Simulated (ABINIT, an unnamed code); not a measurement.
Planning a run of ABINIT 10.8.3.22 (patched build) on KF (Pm-3m). The input:

```
acell 3*1.0 Angstrom
rprim 
  3.258955000000 0.000000000000 0.000000000000
  0.000000000000 3.258955000000 0.000000000000
  0.000000000000 0.000000000000 3.258955000000
ntypat 2
znucl 19 9
natom 2
typat 1 2
xred 
  0.000000000000 0.000000000000 0.000000000000
  0.500000000000 0.500000000000 0.500000000000
pp_dirpath "pseudos"
pseudos "K.upf, F.upf"
ecut 36
ngkpt 6 6 6
nshiftk 1
shiftk 0 0 0
kptopt 1
chksymbreak 0
nband 13
occopt 1
tolvrs 1e-10
nstep 60
prtwf 0
optforces 0
optstress 0
indata_prefix "in"
outdata_prefix "out"
tmpdata_prefix "tmp"
```

```sh
abinit run.abi > log
```

Q: How long will it take on 1 MPI rank of Arm Neoverse V1, shared host, and how much memory?

It took 16 s; on shared hardware allow 8.1 s to 32 s. Peak host memory was 0.07 GiB.

[Paths, hosts, dates, memory and timing lines, banners, echoed tables and standing remarks are left out of the program output.]

[Logs are printed without paths, hosts, clocks, repeated set-up lines and the standing remarks that a program may print on its own settings, such as how far it seeks lower states.]

[Runs of the session that timed out or met a known fault of the program may be left out.]

[Hosts, paths, dates, database ids (printed as entryN), source tags and the programs' standing remarks are cut or masked in the printed files.]

[G0W0 gaps are taken among the corrected bands and points alone; a level outside them can change the order at an edge.]

[Where the unnamed code stands beside ABINIT at settings called matched, ABINIT's density can come from a denser mesh and the files from another edition; pairs whose starting gaps differed by over 0.03 eV were left out, so agreement reads better than it is.]
